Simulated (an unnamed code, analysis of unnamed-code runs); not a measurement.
## V_Br in LiBr (Fm-3m), charge 0

Wanted: the geometry of V_Br at charge 0 in LiBr (Fm-3m), and the states that it brings. We take a cell of 32 host atoms with 1 Br taken out.

Main program and level: unnamed code; plane-wave PAW DFT, PBE; relaxation and single points of a defect supercell.

## Step 1: Starting point

The cell holds 31 atoms: 16 Li and 15 Br. Cell: a = 9.542 Å, b = 9.542 Å, c = 9.542 Å, α = 109.5°, β = 109.5°, γ = 109.5°. It derives from LiBr (space group Fm-3m). Nearest the centre at fractional (0.500, 0.500, 0.500): Li6 at 2.75 Å, Li7 at 2.75 Å, Li12 at 2.75 Å, Li10 at 2.75 Å, Li16 at 2.75 Å, Li15 at 2.75 Å, Br29 at 3.90 Å, Br18 at 3.90 Å.

The host's dielectric constants go in as inputs: 3.56 for the electrons alone, 12.63 with the ions, from a response run on this crystal (DFPT, PBEsol) at that run's own cell.

The cell's shortest repeat is 9.5 Å.

The total moment is held at 1 μB.

## Step 2: Relaxation, PBE

Random displacements of about 0.05 Å break the site symmetry at the start, so that the relaxation can reach a distorted minimum if there is one. Forces are taken at the zone centre alone. The electron count is odd, so at least one spin is unpaired; this run locks the moment at 1 μB.

Contents of q0_M1.relax_smeared/input.yaml:

```yaml
crystal:
  lattice:
    - [-5.50888044, 5.50888044, 5.50888044]
    - [5.50888044, -5.50888044, 5.50888044]
    - [5.50888044, 5.50888044, -5.50888044]
  atoms:
    - { symbol: Li, position: [0.0, 0.0, 0.0] }
    - { symbol: Li, position: [0.0, 0.25, 0.75] }
    - { symbol: Li, position: [0.0, 0.5, 0.5] }
    - { symbol: Li, position: [0.0, 0.75, 0.25] }
    - { symbol: Li, position: [0.25, 0.0, 0.75] }
    - { symbol: Li, position: [0.25, 0.25, 0.5] }
    - { symbol: Li, position: [0.25, 0.5, 0.25] }
    - { symbol: Li, position: [0.25, 0.75, 0.0] }
    - { symbol: Li, position: [0.5, 0.0, 0.5] }
    - { symbol: Li, position: [0.5, 0.25, 0.25] }
    - { symbol: Li, position: [0.5, 0.5, 0.0] }
    - { symbol: Li, position: [0.5, 0.75, 0.75] }
    - { symbol: Li, position: [0.75, 0.0, 0.25] }
    - { symbol: Li, position: [0.75, 0.25, 0.0] }
    - { symbol: Li, position: [0.75, 0.5, 0.75] }
    - { symbol: Li, position: [0.75, 0.75, 0.5] }
    - { symbol: Br, position: [0.0, 0.0, 0.5] }
    - { symbol: Br, position: [0.0, 0.25, 0.25] }
    - { symbol: Br, position: [0.0, 0.5, 0.0] }
    - { symbol: Br, position: [0.0, 0.75, 0.75] }
    - { symbol: Br, position: [0.25, 0.0, 0.25] }
    - { symbol: Br, position: [0.25, 0.25, 0.0] }
    - { symbol: Br, position: [0.25, 0.5, 0.75] }
    - { symbol: Br, position: [0.25, 0.75, 0.5] }
    - { symbol: Br, position: [0.5, 0.0, 0.0] }
    - { symbol: Br, position: [0.5, 0.25, 0.75] }
    - { symbol: Br, position: [0.5, 0.5, 0.5] }
    - { symbol: Br, position: [0.5, 0.75, 0.25] }
    - { symbol: Br, position: [0.75, 0.0, 0.75] }
    - { symbol: Br, position: [0.75, 0.25, 0.5] }
    - { symbol: Br, position: [0.75, 0.5, 0.25] }
    - { symbol: Br, position: [0.75, 0.75, 0.0] }
  supercell: [1, 1, 1]
  defects: [{ vacancy: 26 }]
basis:
  ecutwfc: 420
  xc_grid: 2
hamiltonian:
  xc: pbe
kpoints:
  mp_grid: { grid: [1, 1, 1] }
magnetization:
  spin_polarized: true
  initial_magnetization: 1
  spin_locking: { lock_magnetization: hard }
scf:
  occupations: { method: fermi_dirac, width: 0.01 }
  max_iter: 80
output:
  forces: true
  charged_corrections: { epsilon: 3.56, static_epsilon: 12.63 }
relax:
  f_tol: 0.01
  max_steps: 80
  random_displacement: { amplitude: 0.05, seed: 8 }
checkpoint:
  write: "../q0_M1.relax_smeared.run"
  compress: false
  write_wavefunctions: true
  write_every: 100000
```

Run with:

```
$ dft run input.yaml --threads 4 --pin off --max-ram 7536MiB --backend cpu --events-out ev --progress --plain --runs-dir out
```

Numbers of over 12 decimals in the logs are rounded to 6 here.

Output:

```text
[... repeated set-up lines and file paths are left out, and long positions are rounded to six places ...]
Engine: dft, x86_64-unknown-linux-gnu
Pseudopotentials: kind: paw
Pseudopotential: Li, paw, valence charge 3, recommended cutoff 420 eV (normal), Li.paw
Pseudopotential: Br, paw, valence charge 7, recommended cutoff 420 eV (normal), Br.paw
Functional definition: PBE
  parameter kappa = 0.804
  parameter beta = 0.066725
  exchange = pbe_x(kappa = kappa, mu = beta*pi^2/3)
  correlation = pbe_c(beta = beta)
Crystal: 31 atoms, lattice volume = 668.729 Å³
Basis set: ecut = 420 eV, 13067 PW (Γ), exchange–correlation on 128×128×128 points (8 copies of the dense FFT grid, shifted against one another)
Bands: 108, of which v1, the nominal top of the filled ones, is band 77 counted from 1 (76 counted from 0)
Symmetry: 1 space group operations
k-points: 1
Non-local potential: Li, projectors of the file, l = 0: 3, l = 1: 2, l = 2: 1
Non-local potential: Br, projectors of the file, l = 0: 2, l = 1: 2, l = 2: 2
PAW form: soft (Blöchl's): semilocal exchange-correlation on the pseudo side does not see the compensation charge
PAW one-centre angular grid: Li, 110 points (default); XC on 64 Gauss nodes
PAW one-centre angular grid: Br, 110 points (default); XC on 64 Gauss nodes
Initial density: superposition of atomic densities (chi_scale 0.1, normalization cell, long waves kept (reshape's long-wave potential 0.12 eV rms))
Starting moments: Σ|m| = 1 μB on 31 of 31 sites
Initial wavefunctions: pseudopotential atomic-orbital guess
Functional: x = pbe(κ = 0.804, μ = 0.219515), c = pbe(β = 0.066725)
iter 1 solved again at ethr=1.88e-3 eV; its pass at ethr=3.10e-3 eV (dr2=2.88e0 eV) is discarded
SCF iter   1: F=—  HF=-45068.301697 eV  |F-HF|=—  |Δ(HF+E_count)|=         —  Δρ=1.33e-2 (↑9.55e-3 ↓1.33e-2)  dr2=2.89e0  dr2_m=5.01e-2  M=1.000 μB ∫|m|=1.002 μB  β_m=0.30  ethr=1.88e-3  ⟨swp⟩=13.0  Hψ=2137  notcnv=0  defer=2
preconditioner: auto → Resta (q_TF=auto, 2.134 Å⁻¹)  ε∞=3.7  [insulator: Δε(μ)=1.861 eV  Ē_g=8.326 eV  σ=0.010 eV  W_gap=1.00  n_scr=86 (ndim 8)  ℏωp=13.7 eV  f_vac=0.000  D(μ)=0.00/eV (n_scr^D=0)  ε∞_Penn≈3.7]
spin=Collinear: Resta preconditioning applied to the charge; magnetization (m = ρ↑ − ρ↓) channel mixes plain (no charge-response kernel on spin).
SCF iter   2: F=—  HF=-45068.105649 eV  |F-HF|=—  |Δ(HF+E_count)|=   1.96e-1  Δρ=9.69e-3 (↑7.02e-3 ↓9.69e-3)  dr2=1.57e0  dr2_m=2.69e-2  M=1.000 μB ∫|m|=1.007 μB  β_m=0.65  ethr=1.88e-3  ⟨swp⟩=2.0  Hψ=266  notcnv=0  defer=26
SCF iter   3: F=—  HF=-45067.895554 eV  |F-HF|=—  |Δ(HF+E_count)|=   2.10e-1  Δρ=9.40e-4 (↑9.34e-4 ↓9.40e-4)  dr2=3.60e-2  dr2_m=2.64e-5  M=1.000 μB ∫|m|=1.037 μB  β_m=0.82  ethr=1.03e-3  ⟨swp⟩=3.0  Hψ=284  notcnv=0  defer=45
SCF iter   4: F=—  HF=-45067.917400 eV  |F-HF|=—  |Δ(HF+E_count)|=   2.18e-2  Δρ=1.78e-4 (↑1.66e-4 ↓1.78e-4)  dr2=1.22e-3  dr2_m=4.00e-6  M=1.000 μB ∫|m|=1.036 μB  β_m=0.91  ethr=2.36e-5  ⟨swp⟩=3.0  Hψ=285  notcnv=0  defer=48
SCF iter   5: F=—  HF=-45067.919777 eV  |F-HF|=—  |Δ(HF+E_count)|=   2.38e-3  Δρ=4.93e-5 (↑4.30e-5 ↓4.93e-5)  dr2=8.09e-5  dr2_m=5.79e-7  M=1.000 μB ∫|m|=1.036 μB  β_m=0.96  ethr=7.95e-7  ⟨swp⟩=2.5  Hψ=324  notcnv=0  defer=48
SCF iter   6: F=—  HF=-45067.919598 eV  |F-HF|=—  |Δ(HF+E_count)|=   1.80e-4  Δρ=7.54e-6 (↑7.54e-6 ↓7.50e-6)  dr2=1.49e-6  dr2_m=3.55e-8  M=1.000 μB ∫|m|=1.036 μB  β_m=0.98  ethr=1.63e-9  ⟨swp⟩=3.5  Hψ=825  notcnv=0
SCF iter   7: F=-45067.919593 eV  HF=-45067.919593 eV  |F-HF|=3.02e-8  |Δ(HF+E_count)|=   4.71e-6  Δρ=1.76e-6 (↑1.76e-6 ↓1.63e-6)  dr2=1.21e-7  dr2_m=3.18e-10  M=1.000 μB ∫|m|=1.036 μB  ethr=9.72e-10  ⟨swp⟩=3.5  Hψ=519  notcnv=0
SCF 1 converged in 7 iterations: F = -45067.919593 eV  dr2 = 1.21e-7
  greatest PAW one-centre occupation: 1.000 electrons in one spin orbital (limit 2), on the Li atom at site 3 (counted from 0), in its partial waves of l = 0
relax step   1: F+E_penalty+E_count = -45067.91959284 eV  Δ(F+E_penalty+E_count) = +0.000e0 eV  max|allowed force component| = 1.765e-1 eV/Å  Δτ_max = 0.0000 Å  (7 SCF iters, dr2 threshold 2.50e-6 eV, accepted)
[... the SCF cycles and remarks between the steps are left out from here to the last step ...]
relax step   2: F+E_penalty+E_count = -45067.84237970 eV  Δ(F+E_penalty+E_count) = +7.721e-2 eV  max|allowed force component| = 3.044e-1 eV/Å  Δτ_max = 0.1915 Å  (6 SCF iters, dr2 threshold 1.95e-6 eV, rejected (line search))
SCF iter   1: F=—  HF=-45067.983409 eV  |F-HF|=—  |Δ(HF+E_count)|=         —  Δρ=2.61e-3 (↑1.89e-3 ↓2.61e-3)  dr2=9.68e-2  dr2_m=1.22e-3  M=1.000 μB ∫|m|=1.048 μB  β_m=0.30  ethr=3.68e-4  ⟨swp⟩=6.5  Hψ=733  notcnv=0  defer=44
SCF iter   2: F=—  HF=-45067.988216 eV  |F-HF|=—  |Δ(HF+E_count)|=   4.81e-3  Δρ=1.88e-3 (↑1.34e-3 ↓1.88e-3)  dr2=4.66e-2  dr2_m=6.75e-4  M=1.000 μB ∫|m|=1.045 μB  β_m=0.65  ethr=6.33e-5  ⟨swp⟩=2.0  Hψ=259  notcnv=0  defer=48
SCF iter   3: F=—  HF=-45067.998340 eV  |F-HF|=—  |Δ(HF+E_count)|=   1.01e-2  Δρ=1.83e-4 (↑1.47e-4 ↓1.83e-4)  dr2=6.72e-4  dr2_m=6.19e-6  M=1.000 μB ∫|m|=1.040 μB  β_m=0.75  ethr=3.05e-5  ⟨swp⟩=3.0  Hψ=316  notcnv=0  defer=48
SCF iter   4: F=—  HF=-45067.998335 eV  |F-HF|=—  |Δ(HF+E_count)|=   5.27e-6  Δρ=3.57e-5 (↑3.19e-5 ↓3.57e-5)  dr2=3.69e-5  dr2_m=1.34e-7  M=1.000 μB ∫|m|=1.039 μB  β_m=0.83  ethr=4.39e-7  ⟨swp⟩=2.5  Hψ=265  notcnv=0  defer=48
SCF iter   5: F=—  HF=-45067.998812 eV  |F-HF|=—  |Δ(HF+E_count)|=   4.77e-4  Δρ=1.20e-5 (↑1.04e-5 ↓1.20e-5)  dr2=3.04e-6  dr2_m=1.42e-8  M=1.000 μB ∫|m|=1.039 μB  β_m=0.92  ethr=2.41e-8  ⟨swp⟩=2.0  Hψ=321  notcnv=0  defer=48
iter 6 did not close the SCF: its close was put off for a magnetic moment that had not settled (scf_convergence_deferred on its scf_iter line)
SCF iter   6: F=-45067.998813 eV  HF=-45067.998813 eV  |F-HF|=3.83e-8  |Δ(HF+E_count)|=   1.01e-6  Δρ=1.48e-6 (↑1.48e-6 ↓1.44e-6)  dr2=8.52e-8  dr2_m=2.87e-10  M=1.000 μB ∫|m|=1.039 μB  β_m=0.96  ethr=6.54e-11  ⟨swp⟩=3.0  Hψ=782  notcnv=0
SCF iter   7: F=-45067.998813 eV  HF=-45067.998813 eV  |F-HF|=3.64e-9  |Δ(HF+E_count)|=   6.22e-8  Δρ=3.51e-7 (↑3.51e-7 ↓3.42e-7)  dr2=4.79e-9  dr2_m=2.52e-11  M=1.000 μB ∫|m|=1.039 μB  ethr=5.57e-11  ⟨swp⟩=1.5  Hψ=540  notcnv=0
SCF 3 converged in 7 iterations: F = -45067.998813 eV  dr2 = 4.79e-9
relax step   3: F+E_penalty+E_count = -45067.99881330 eV  Δ(F+E_penalty+E_count) = -7.922e-2 eV  max|allowed force component| = 5.050e-3 eV/Å  Δτ_max = 0.0744 Å  (7 SCF iters, accepted)
NSCF: frozen V_eff on 1 k-points
the band table was solved once a step of the walk had ended and its energy, with any forces and stress, was formed, with the checks that follow a solve (1333 applications of the Hamiltonian). They found nothing against the state; [...]
SCF converged after 7 iterations
Stability checked in part: among states of this total moment the steps that led to this state did not find it unstable. No probe was made; neither looks for a lower state of another moment (fixed_total_moment; see scf.lower_state_search)
Magnetization: 1.0000 μB (77.0000 up, 76.0000 down)
Absolute magnetization: 1.0416 μB (∫|ρ↑−ρ↓|, with the PAW one-centre terms)
Spin contamination: 0.0010 ħ² per cell (⟨S²⟩ above its minimum at these occupations)
Per-site moments (μB) at R_I (Å): [(0.000387664, 1.134581), (0.00722879, 1.135549), (0.000386757, 1.133359), [... 28 left out ...]
Free energy (F): -45067.998813 eV
Harris-Foulkes:  -45067.998813 eV  (|F-HF|=3.64e-9)
Internal energy: -45067.998813 eV  (E = F + TS)
E sigma→0 (E₀):  -45067.998813 eV
Fermi energy:    5.509147 (↑ 6.082219, ↓ 3.727454) eV
--- Per-component energies (eV) ---
  E_band       = -1675.374901
  E_kinetic    = 2354.494865
  E_local      = -5153.384139  (includes V_loc(G=0)·N_el)
  E_nonlocal   = 523.522885
  E_hartree    = 1382.193627
  E_xc         = -4148.415468
  E_vxc        = -1786.563536  (∫ρ·V_xc dr)
  E_paw        = -34035.378318  (= ΣΔE_a)
  E_vpaw       = -377.833536  (= ΣTr[D̂ρ^β])
  E_aug_tail   = 0.000020  (compensation charges beyond the density's cutoff)
  E_ewald      = -5991.032286
  E_smearing   = -0.000000  (= −TS)
  E_closure    = -0.000000  (closes the sum)
  Σ components = -45067.998813   (vs F -45067.998813, Δ=0.00e0)
--- Forces (eV/Å), atoms counted from 1 ---
  atom   1  Li     0.00086335     0.00310340    -0.00036281
  atom   2  Li     0.00013487     0.00295440    -0.00140870
  atom   3  Li     0.00063452    -0.00432585     0.00039363
  atom   4  Li     0.00103335    -0.00228468     0.00261554
  atom   5  Li     0.00240475    -0.00059587     0.00017130
  atom   6  Li    -0.00505061    -0.00173597    -0.00071080
  atom   7  Li    -0.00390876    -0.00002018    -0.00247987
  atom   8  Li    -0.00215216    -0.00493008     0.00049915
  atom   9  Li    -0.00425610     0.00184000     0.00017858
  atom  10  Li    -0.00053964     0.00083181     0.00405892
  atom  11  Li     0.00144368    -0.00183836     0.00255619
  atom  12  Li    -0.00082113     0.00276244    -0.00228428
  atom  13  Li    -0.00436985     0.00264015    -0.00041003
  atom  14  Li    -0.00334489    -0.00131182     0.00309304
  atom  15  Li     0.00135443    -0.00175032     0.00345006
  atom  16  Li    -0.00331943     0.00211538     0.00060397
  atom  17  Br    -0.00220588    -0.00171790    -0.00171790
  atom  18  Br     0.00111015     0.00214018    -0.00291877
  atom  19  Br     0.00378231    -0.00105761    -0.00172905
  atom  20  Br    -0.00138205     0.00243471    -0.00183058
  atom  21  Br     0.00331029     0.00187645    -0.00235107
  atom  22  Br     0.00284264     0.00097052     0.00119712
  atom  23  Br     0.00306821     0.00145603    -0.00143543
  atom  24  Br     0.00017586    -0.00244511    -0.00252749
  atom  25  Br     0.00269214    -0.00242132     0.00110246
  atom  26  Br     0.00122687    -0.00205203     0.00000310
  atom  27  Br     0.00046475     0.00285307    -0.00248579
  atom  28  Br     0.00299316     0.00219608     0.00171616
  atom  29  Br    -0.00454999    -0.00287788    -0.00023939
  atom  30  Br     0.00314071     0.00175730     0.00135342
  atom  31  Br     0.00321001    -0.00057217     0.00191000
  max |Σ_I F_I| component: 1.44e-5 eV/Å
--- Band table (eV) ---
  k-point 0 ↑: bands = ["-42.8240", "-42.8230", "-42.8217", "-42.8212", [... 100 left out ...] "10.4099", "10.4111", "10.4136", "10.4146"]
  k-point 0 ↓: bands = ["-42.8161", "-42.8152", "-42.8138", "-42.8133", [... 100 left out ...] "10.4265", "10.4278", "10.4291", "10.4297"]
--- Relaxed structure (3 steps of the walk, 2 accepted, 0 SCFs on fresh bases) ---
  F+E_penalty+E_count = -45067.99881330 eV   max|allowed force component| = 5.050e-3 eV/Å
  atoms:
    - { symbol: Li, position: [-0.000529, -0.000957, -0.001391] }
    - { symbol: Li, position: [1.0015970229593218e-5, 0.249524, 0.749013] }
    - { symbol: Li, position: [0.000683, 0.499438, 0.500052] }
    - { symbol: Li, position: [-0.000320, 0.748848, 0.249369] }
    - { symbol: Li, position: [0.249859, -0.001056, 0.749237] }
    - { symbol: Li, position: [0.247736, 0.247405, 0.500090] }
    - { symbol: Li, position: [0.247941, 0.499990, 0.247095] }
    - { symbol: Li, position: [0.250701, 0.749770, 0.000525] }
    - { symbol: Li, position: [0.499761, 8.858700160781333e-5, 0.499713] }
    - { symbol: Li, position: [0.499248, 0.246415, 0.246717] }
    - { symbol: Li, position: [0.500179, 0.498951, -0.000344] }
    - { symbol: Li, position: [0.500336, 0.752349, 0.751989] }
    - { symbol: Li, position: [0.750145, 2.3772866983073904e-5, 0.249646] }
    - { symbol: Li, position: [0.750109, 0.249520, 0.000435] }
    - { symbol: Li, position: [0.753105, 0.499232, 0.752692] }
    - { symbol: Li, position: [0.752641, 0.752481, 0.499661] }
    - { symbol: Br, position: [0.000186, -0.000412, 0.499364] }
    - { symbol: Br, position: [0.003802, 0.251317, 0.251017] }
    - { symbol: Br, position: [0.000497, 0.499336, -0.000601] }
    - { symbol: Br, position: [-0.003499, 0.747670, 0.747440] }
    - { symbol: Br, position: [0.251989, 0.003214, 0.251150] }
    - { symbol: Br, position: [0.251821, 0.251026, 0.002742] }
    - { symbol: Br, position: [0.252145, 0.499381, 0.747243] }
    - { symbol: Br, position: [0.252074, 0.747693, 0.499370] }
    - { symbol: Br, position: [0.500280, -0.000813, -0.000449] }
    - { symbol: Br, position: [0.500271, 0.251047, 0.747723] }
    - { symbol: Br, position: [0.500224, 0.747754, 0.251077] }
    - { symbol: Br, position: [0.747946, -0.004627, 0.747206] }
    - { symbol: Br, position: [0.748431, 0.251627, 0.499834] }
    - { symbol: Br, position: [0.748090, 0.499165, 0.251155] }
    - { symbol: Br, position: [0.748288, 0.747124, -0.004529] }
```

Wall time 5.5 s (4 threads of Intel Xeon 6975P-C (Granite Rapids), shared host); peak memory 0.86 GiB.

Step by step:

```csv
step,energy less that of the first step (eV),largest force component (eV/Å)
1,0.0000,0.1765
2,0.0772,0.3044
3,-0.0792,0.0050
```

Relaxation step 2 was tried and not accepted.

The atoms that moved most (Å, from the sites as typed, ahead of the random displacement, the mean shift of all atoms taken out):

```csv
atom,dx,dy,dz,length
Li15,0.000,0.035,-0.002,0.035
Br23,-0.024,-0.001,0.023,0.033
Br28,-0.023,-0.002,-0.022,0.032
Br31,-0.025,-0.020,-0.001,0.032
Br29,0.023,-0.020,0.001,0.030
Li16,0.004,-0.002,0.030,0.030
Br21,0.020,-0.001,0.022,0.030
Br30,0.019,-0.001,-0.022,0.029
```

Final coordinates:

```xyz
31
Lattice="-5.5089 5.5089 5.5089 5.5089 -5.5089 5.5089 5.5089 5.5089 -5.5089" Properties=species:S:1:pos:R:3 pbc="T T T"
Li   -0.0100   -0.0053   -0.0005
Li    5.5008    2.7517   -2.7516
Li    5.5023    0.0071    0.0004
Li    5.5008   -2.7533    2.7498
Li    2.7452    5.5097   -2.7568
Li    2.7531    2.7568   -0.0273
Li    2.7497   -0.0273    2.7590
Li    2.7522   -2.7464    5.5086
Li    0.0002    5.5055    0.0008
Li   -0.0337    2.7520    2.7486
Li   -0.0087    0.0049    5.5060
Li    5.5309    2.7543    2.7583
Li   -2.7571    5.5076    2.7573
Li   -2.7553    2.7601    5.5044
Li    2.7479    5.5450    2.7525
Li    2.7517    2.7535    5.5390
Br    2.7476    2.7542   -2.7522
Br    2.7464    0.0193    0.0226
Br    2.7447   -2.7514    2.7568
Br    8.2557   -0.0205   -0.0180
Br    0.0131    2.7540    0.0223
Br    0.0107    0.0195    2.7550
Br    5.4785    2.7545    0.0236
Br    5.4813    0.0207    2.7566
Br   -2.7629    2.7580    2.7540
Br    2.7462    5.4921    0.0198
Br    2.7468    0.0195    5.4918
Br   -0.0296    8.2621   -0.0214
Br    0.0167    5.4904    2.7557
Br    0.0123    2.7549    5.4874
Br   -0.0314   -0.0185    8.2630
```

The largest force component ends at 0.0051 eV/Å, within the tolerance of 0.01 eV/Å. The energy fell by 0.08 eV, counted from the randomly displaced start.

Neighbours of the ideal centre at the end:

```csv
atom,distance (Å)
Li12,2.776
Li6,2.782
Li7,2.782
Li16,2.785
Li10,2.788
Li15,2.791
Br23,3.857
Br28,3.859
Br31,3.860
Br24,3.861
Br18,3.866
Br20,3.868
Br26,3.869
Br27,3.869
Br21,3.870
Br29,3.870
```

(Continued in part 2 of 2.)

[Logs are printed without paths, hosts, clocks, repeated set-up lines and the standing remarks that a program may print on its own settings, such as how far it seeks lower states.]

[Hosts, paths, dates, database ids (printed as entryN), source tags and the programs' standing remarks are cut or masked in the printed files.]

[A defect's name tells the site on which it was built; relaxed atoms can leave that site.]

[For some hosts the program warned that the k-mesh of the response run may be too coarse for force constants and the static dielectric constant; such warnings are not shown here.]
